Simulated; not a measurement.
# Calculated records

Al6Ru (Cmcm): relaxation for a chemical potential. The structure is orthorhombic, space group Cmcm (No. 63). Conventional cell: a = 7.459 Å, b = 6.513 Å, c = 8.938 Å, α = 90.00°, β = 90.00°, γ = 90.00°. Nearest to Al lie 2 Ru at 2.62 Å and 7 Al at 2.69 to 2.83 Å. Al has 1 Ru at 2.50 Å and 6 Al at 2.56 to 2.83 Å nearest. Nearest to Al lie 2 Ru at 2.56 to 2.62 Å and 3 Al at 2.69 to 2.79 Å. Nearest to Ru lie 10 Al at 2.50 to 2.62 Å. Farther neighbours are not listed. The calculation used plane-wave PAW DFT, r2SCAN; relaxation of a reference phase for chemical potentials; PAW set soft_1, with cutoff 500 eV, 8×8×5 k-mesh, smearing width 0.05 eV, PAW set soft 1. The formation energy from Al (fcc) and Ru (hcp) is -0.342 eV/atom, the volume per atom, start and end is 15.48 and 15.51 Å³ and the cell vectors at the end, lengths are 4.951, 4.951, 8.938 Å. It took 1 run, 75 s in all on 4 threads of Arm Neoverse V1, shared host (the runs of this entry). The cell grew by 0.2 % in volume. First to last step the energy falls by 0.002 eV, across changes of basis; the largest move, 0.007 Å, is that of Al9 and 3 other atoms alike.

[Hosts, paths, dates, database ids (printed as entryN), source tags and the programs' standing remarks are cut or masked in the printed files.]
